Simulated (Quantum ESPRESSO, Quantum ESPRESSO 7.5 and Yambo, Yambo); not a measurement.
## ZrS2 (P-3m1): G0W0 with Yambo, start to end

How does a plane-wave GW calculation on ZrS2 (P-3m1) run from the first input to the gap?

Calculated with Quantum ESPRESSO 7.5 and Yambo 5.3.0; PBE and many-body steps on it, plane waves.

**Experimental background.**

- Gap 1.68 eV: fundamental indirect gap, quoted from earlier experiment; bulk crystal (quoted in “Stress-Tuned Optical Transitions in Layered 1T-MX2 (M= Hf, Zr, Sn; X= S, Se) Crystals”, 2022, arxiv:2210.12074).

Report form: the programs' logs are mostly left out.

## (1) The starting structure

It takes space group P-3m1 (No. 164, trigonal). Conventional cell: a = 3.691 Å, b = 3.691 Å, c = 6.041 Å, α = 90.00°, β = 90.00°, γ = 120.00°. Nearest to Zr lie 6 S at 2.57 Å. Nearest to S lie 3 Zr at 2.57 Å. Farther neighbours and most contacts between anions are not listed.

The cell and positions are those that the Materials Project relaxed with its own functionals (PBE, PBE+U or r2SCAN), kept fixed.

## (2) Ground state

This step: Quantum ESPRESSO 7.5; DFT, PBE, plane waves, norm-conserving pseudopotentials.

The ground-state density comes first.

pw.in

```
&control
  calculation = 'scf'
  prefix = 'x'
  outdir = 'o'
  pseudo_dir = 'pseudo'
/
&system
  ibrav = 0
  nat = 3
  ntyp = 2
  ecutwfc = 58.0
  nbnd = 17
  force_symmorphic = .true.
/
&electrons
  conv_thr = 1e-10
  electron_maxstep = 80
  mixing_beta = 0.5
/
ATOMIC_SPECIES
  Zr 91.224 Zr.upf
  S 32.06 S.upf
CELL_PARAMETERS angstrom
  3.6913825498 0.0000000000 0.0000000000
  -1.8456912749 3.1968310632 0.0000000000
  0.0000000000 0.0000000000 6.0410770100
ATOMIC_POSITIONS crystal
  Zr 0.0000000000 0.0000000000 0.0000000000
  S 0.6666666667 0.3333333333 0.7620900300
  S 0.3333333333 0.6666666667 0.2379099700
K_POINTS automatic
  6 6 4 0 0 0
```

Started as:

```console
OMP_NUM_THREADS=1 mpirun -n 4 pw.x -nk 4 -in pw.in > pw.out
```

It took 8.9 s on 4 MPI ranks of Arm Neoverse V1, shared host; peak memory 0.26 GiB.

Numbers from this step:

```
total energy               : -1982.7689 eV
gap                        : 1.069 eV
k of the valence top       : 0, 0, 0
k of the conduction bottom : 0, -0.5, -0.5
least direct gap           : 1.628 eV
```

The gap is indirect, with the least direct gap 0.56 eV higher.

## (3) Bands along the symmetry lines

Levels along a band path, at the cheap level, show where the edges lie and whether the meshes to come will hold them.

pw.in

```
&control
  calculation = 'bands'
  prefix = 'x'
  outdir = 'o'
  pseudo_dir = 'pseudo'
/
&system
  ibrav = 0
  nat = 3
  ntyp = 2
  ecutwfc = 58.0
  nbnd = 18
  force_symmorphic = .true.
/
&electrons
  conv_thr = 1e-9
  electron_maxstep = 80
  diago_full_acc = .true.
  diago_thr_init = 5e-6
/
ATOMIC_SPECIES
  Zr 91.224 Zr.upf
  S 32.06 S.upf
CELL_PARAMETERS angstrom
  3.6913825498 0.0000000000 0.0000000000
  -1.8456912749 3.1968310632 0.0000000000
  0.0000000000 0.0000000000 6.0410770100
ATOMIC_POSITIONS crystal
  Zr 0.0000000000 0.0000000000 0.0000000000
  S 0.6666666667 0.3333333333 0.7620900300
  S 0.3333333333 0.6666666667 0.2379099700
K_POINTS crystal
  75
  0.00000000 0.00000000 0.00000000 1
  0.06250000 0.00000000 0.00000000 1
  0.12500000 0.00000000 0.00000000 1
  0.18750000 0.00000000 0.00000000 1
  0.25000000 0.00000000 0.00000000 1
  0.31250000 0.00000000 0.00000000 1
  0.37500000 0.00000000 0.00000000 1
  0.43750000 0.00000000 0.00000000 1
  0.50000000 0.00000000 0.00000000 1
  0.47916667 0.04166667 0.00000000 1
  0.45833333 0.08333333 0.00000000 1
  0.43750000 0.12500000 0.00000000 1
  0.41666666 0.16666666 0.00000000 1
  0.39583333 0.20833333 0.00000000 1
  0.37500000 0.25000000 0.00000000 1
  0.35416666 0.29166666 0.00000000 1
  0.33333333 0.33333333 0.00000000 1
  0.29166666 0.29166666 0.00000000 1
  0.25000000 0.25000000 0.00000000 1
  0.20833333 0.20833333 0.00000000 1
  0.16666666 0.16666666 0.00000000 1
  0.12500000 0.12500000 0.00000000 1
  0.08333333 0.08333333 0.00000000 1
  0.04166667 0.04166667 0.00000000 1
  0.00000000 0.00000000 0.00000000 1
  0.00000000 0.00000000 0.06250000 1
  0.00000000 0.00000000 0.12500000 1
  0.00000000 0.00000000 0.18750000 1
  0.00000000 0.00000000 0.25000000 1
  0.00000000 0.00000000 0.31250000 1
  0.00000000 0.00000000 0.37500000 1
  0.00000000 0.00000000 0.43750000 1
  0.00000000 0.00000000 0.50000000 1
  0.06250000 0.00000000 0.50000000 1
  0.12500000 0.00000000 0.50000000 1
  0.18750000 0.00000000 0.50000000 1
  0.25000000 0.00000000 0.50000000 1
  0.31250000 0.00000000 0.50000000 1
  0.37500000 0.00000000 0.50000000 1
  0.43750000 0.00000000 0.50000000 1
  0.50000000 0.00000000 0.50000000 1
  0.47916667 0.04166667 0.50000000 1
  0.45833333 0.08333333 0.50000000 1
  0.43750000 0.12500000 0.50000000 1
  0.41666666 0.16666666 0.50000000 1
  0.39583333 0.20833333 0.50000000 1
  0.37500000 0.25000000 0.50000000 1
  0.35416666 0.29166666 0.50000000 1
  0.33333333 0.33333333 0.50000000 1
  0.29166666 0.29166666 0.50000000 1
  0.25000000 0.25000000 0.50000000 1
  0.20833333 0.20833333 0.50000000 1
  0.16666666 0.16666666 0.50000000 1
  0.12500000 0.12500000 0.50000000 1
  0.08333333 0.08333333 0.50000000 1
  0.04166667 0.04166667 0.50000000 1
  0.00000000 0.00000000 0.50000000 1
  0.50000000 0.00000000 0.50000000 1
  0.50000000 0.00000000 0.43750000 1
  0.50000000 0.00000000 0.37500000 1
  0.50000000 0.00000000 0.31250000 1
  0.50000000 0.00000000 0.25000000 1
  0.50000000 0.00000000 0.18750000 1
  0.50000000 0.00000000 0.12500000 1
  0.50000000 0.00000000 0.06250000 1
  0.50000000 -0.00000000 0.00000000 1
  0.33333333 0.33333333 0.50000000 1
  0.33333333 0.33333333 0.43750000 1
  0.33333333 0.33333333 0.37500000 1
  0.33333333 0.33333333 0.31250000 1
  0.33333333 0.33333333 0.25000000 1
  0.33333333 0.33333333 0.18750000 1
  0.33333333 0.33333333 0.12500000 1
  0.33333333 0.33333333 0.06250000 1
  0.33333333 0.33333333 0.00000000 1
```

Elapsed: 8.2 s, on 4 MPI ranks; peak memory 0.22 GiB.

This step gave:

| Property | Result |
| --- | --- |
| gap | 1.023 eV |
| k of the valence top | 0.125, 0, 0 |
| k of the conduction bottom | 0.5, 0, 0.5 |
| least direct gap | 1.628 eV |

The gap is 1.023 eV, −0.046 eV from the run before at this level.

The electronic bands at the labelled points (eV, zero at the top of the highest filled band):

```tsv
point	band 9	band 10	band 11	band 12	band 13	band 14	band 15	band 16
Γ	-2.77	-0.09	-0.09	-0.05	1.58	1.58	2.42	5.00
halfway	-2.49	-2.42	-0.98	-0.36	1.49	2.70	3.02	4.84
M	-2.45	-2.35	-1.65	-1.17	1.19	3.23	3.49	5.67
halfway	-2.28	-2.11	-2.02	-1.46	1.86	3.17	3.26	5.02
K	-3.26	-1.98	-1.98	-1.42	2.19	3.18	3.18	4.99
halfway	-2.88	-2.19	-1.59	-0.46	1.93	2.45	3.32	4.43
Γ	-2.77	-0.09	-0.09	-0.05	1.58	1.58	2.42	5.00
halfway	-2.76	-0.77	-0.14	-0.14	1.57	1.57	2.63	5.13
A	-2.75	-1.57	-0.18	-0.18	1.56	1.56	2.74	5.28
halfway	-2.51	-2.06	-0.97	-0.66	1.41	2.74	3.30	4.44
L	-2.56	-2.20	-0.97	-0.79	1.02	3.23	3.49	5.29
halfway	-2.30	-2.24	-1.72	-1.08	1.65	3.18	3.21	4.97
H	-3.04	-1.85	-1.75	-1.75	2.29	2.93	2.93	5.50
halfway	-2.48	-1.84	-1.63	-0.64	2.09	2.18	3.47	4.65
A	-2.75	-1.57	-0.18	-0.18	1.56	1.56	2.74	5.28
jump to L	-2.56	-2.20	-0.97	-0.79	1.02	3.23	3.49	5.29
halfway	-2.51	-2.23	-1.20	-1.07	1.12	3.23	3.49	5.47
M	-2.45	-2.35	-1.65	-1.17	1.19	3.23	3.49	5.67
jump to H	-3.04	-1.85	-1.75	-1.75	2.29	2.93	2.93	5.50
halfway	-3.19	-1.86	-1.86	-1.62	2.24	3.05	3.05	5.24
K	-3.26	-1.98	-1.98	-1.42	2.19	3.18	3.18	4.99
```

## (4) Empty states on the mesh, 6×6×4 mesh, 117 bands

The sums over transitions need many empty states on a uniform mesh; this step solves for them.

pw.in

```
&control
  calculation = 'nscf'
  prefix = 'x'
  outdir = 'o'
  pseudo_dir = 'pseudo'
/
&system
  ibrav = 0
  nat = 3
  ntyp = 2
  ecutwfc = 58.0
  nbnd = 117
  force_symmorphic = .true.
/
&electrons
  conv_thr = 1e-9
  electron_maxstep = 80
  diago_full_acc = .true.
  diago_thr_init = 5e-6
/
ATOMIC_SPECIES
  Zr 91.224 Zr.upf
  S 32.06 S.upf
CELL_PARAMETERS angstrom
  3.6913825498 0.0000000000 0.0000000000
  -1.8456912749 3.1968310632 0.0000000000
  0.0000000000 0.0000000000 6.0410770100
ATOMIC_POSITIONS crystal
  Zr 0.0000000000 0.0000000000 0.0000000000
  S 0.6666666667 0.3333333333 0.7620900300
  S 0.3333333333 0.6666666667 0.2379099700
K_POINTS automatic
  6 6 4 0 0 0
```

Elapsed: 21 s, on 4 MPI ranks; peak memory 0.34 GiB; 85 s of CPU time.

This step gave:

* gap: 1.069 eV
* k of the valence top: 0, 0, 0
* k of the conduction bottom: 0, -0.5, -0.5
* least direct gap: 1.628 eV
* k points computed: 24
* lowest point of the top converged band, above the valence top: 64.7044 eV

On this mesh the gap is 1.069 eV.

## (5) Conversion and set-up

This step: Yambo 5.3.0; conversion and set-up on PBE, plane waves, norm-conserving pseudopotentials.

The states are converted to the many-body program's format and the q mesh is built.

Started as:

```console
(cd o/x.save; p2y > p2y.log; mv SAVE ../..); yambo > setup.log
```

## (6) Screening and self-energy, 6×6×4 mesh, 117 bands, screening to 122.5 eV

G0W0 replaces the xc potential by the self-energy, built once from these orbitals. Only a window of levels is corrected, while the sums run over the empty bands that the input names.

This step: G0W0 on PBE, plane waves, norm-conserving pseudopotentials.

gw1.in

```
HF_and_locXC
gw0
dyson
ppa
em1d
rim_cut
RandQpts= 1000000
RandGvec= 1 RL
EXXRLvcs= 58 Ry
VXCRLvcs= 232 Ry
Chimod= "HARTREE"
% BndsRnXp
 1 | 117 |
%
NGsBlkXp= 9 Ry
% LongDrXp
 1 | 1 | 1 |
%
% GbndRnge
 1 | 117 |
%
DysSolver= "n"
ExtendOut
PPAPntXp= 27.21138 eV
% QPkrange
 1 | 1 | 11 | 14 |
 12 | 12 | 11 | 14 |
%
```

Started as:

```console
OMP_NUM_THREADS=1 mpirun -n 4 yambo -F gw1.in -J gw1 -C gw1 > gw1.log
```

Numbers from this step:

```
G0W0 gap on the points computed              : 2.126 eV
starting gap on the mesh                     : 1.069 eV
k of the valence top                         : 0, 0, 0
k of the conduction bottom                   : 0, -0.5, -0.5
least direct G0W0 gap on the computed points : 2.881 eV
Z at the valence top                         : 0.7730
Z at the conduction bottom                   : 0.7893
```

The gap on the mesh goes from 1.07 eV to 2.13 eV, a correction of +1.06 eV.

Limits: finite bands, cutoff and mesh; no spin-orbit coupling. v1 is the top filled band, c1 the lowest empty one. Levels before and after the correction, in eV, zero at the valence-band top of each column:

```tsv
	conduction bottom	valence top
Kohn-Sham	1.07	0.00
G0W0	2.13	0.00
```

```tsv
	level	energy (eV)
Kohn-Sham	Γ v2	-0.042
Kohn-Sham	Γ v1	0.000
Kohn-Sham	Γ c1-c2	1.628
Kohn-Sham	(0 -0.5 -0.5) v2	-0.928
Kohn-Sham	(0 -0.5 -0.5) v1	-0.748
Kohn-Sham	(0 -0.5 -0.5) c1	1.069
Kohn-Sham	(0 -0.5 -0.5) c2	3.272
G0W0	Γ v2	-0.025
G0W0	Γ v1	0.000
G0W0	Γ c1-c2	2.881
G0W0	(0 -0.5 -0.5) v2	-0.993
G0W0	(0 -0.5 -0.5) v1	-0.799
G0W0	(0 -0.5 -0.5) c1	2.126
G0W0	(0 -0.5 -0.5) c2	4.721
```

## (7) Where the time went

Times are wall times on the hardware named with each run, good to a factor of about two.

```tsv
step	time	memory (GiB)
ground state	8.9 s	0.26
bands along the symmetry lines	8.2 s	0.22
empty states on the mesh	21 s	0.34
```

## (8) Results

```yaml
pbe_gap: 1.02 eV, indirect
g0w0_gap_on_the_mesh: 2.13 eV
g0w0_gap_over_the_zone_rigid_shift: 2.08 eV
gw_settings: 6×6×4 mesh, 117 bands, screening to 122.5 eV, Godby-Needs plasmon pole
known_limits: not at the basis limit; no spin-orbit coupling
```

**Reading.** G0W0 moves the gap on the mesh from 1.07 eV to 2.13 eV (+1.06 eV), with Z of 0.77 and 0.79 at the edges. The mesh misses the band edges by 0.05 eV in all; a rigid shift gives 2.08 eV for the zone. Only 2 of the mesh's irreducible points were corrected, so a valley elsewhere could overtake. The dearest step here is «screening and self-energy». Against experiment, by G0W0@PBE: the gap of 2.08 eV lies +0.40 eV from the measured 1.68 eV (indirect, quoted 2022). The calculation has static nuclei and no excitons; a measured gap holds zero-point and thermal motion, which mostly lowers it. Bands and cutoff are finite, so the gap is not at the basis limit. The miss can reach some tenths of an eV and take either sign; the mesh is an error of its own. In the G0W0 run levels were corrected at 2 k points alone, so a gap called «on the mesh» is the least over those, and an edge elsewhere would be missed. The many-body steps are scalar-relativistic: spin-orbit coupling is not in them.

[Paths, hosts, dates, memory and timing lines, banners, echoed tables and standing remarks are left out of the program output.]

[Logs are printed without paths, hosts, clocks, repeated set-up lines and the standing remarks that a program may print on its own settings, such as how far it seeks lower states.]

[Runs of the session that timed out or met a known fault of the program may be left out.]

[Hosts, paths, dates, database ids (printed as entryN), source tags and the programs' standing remarks are cut or masked in the printed files.]
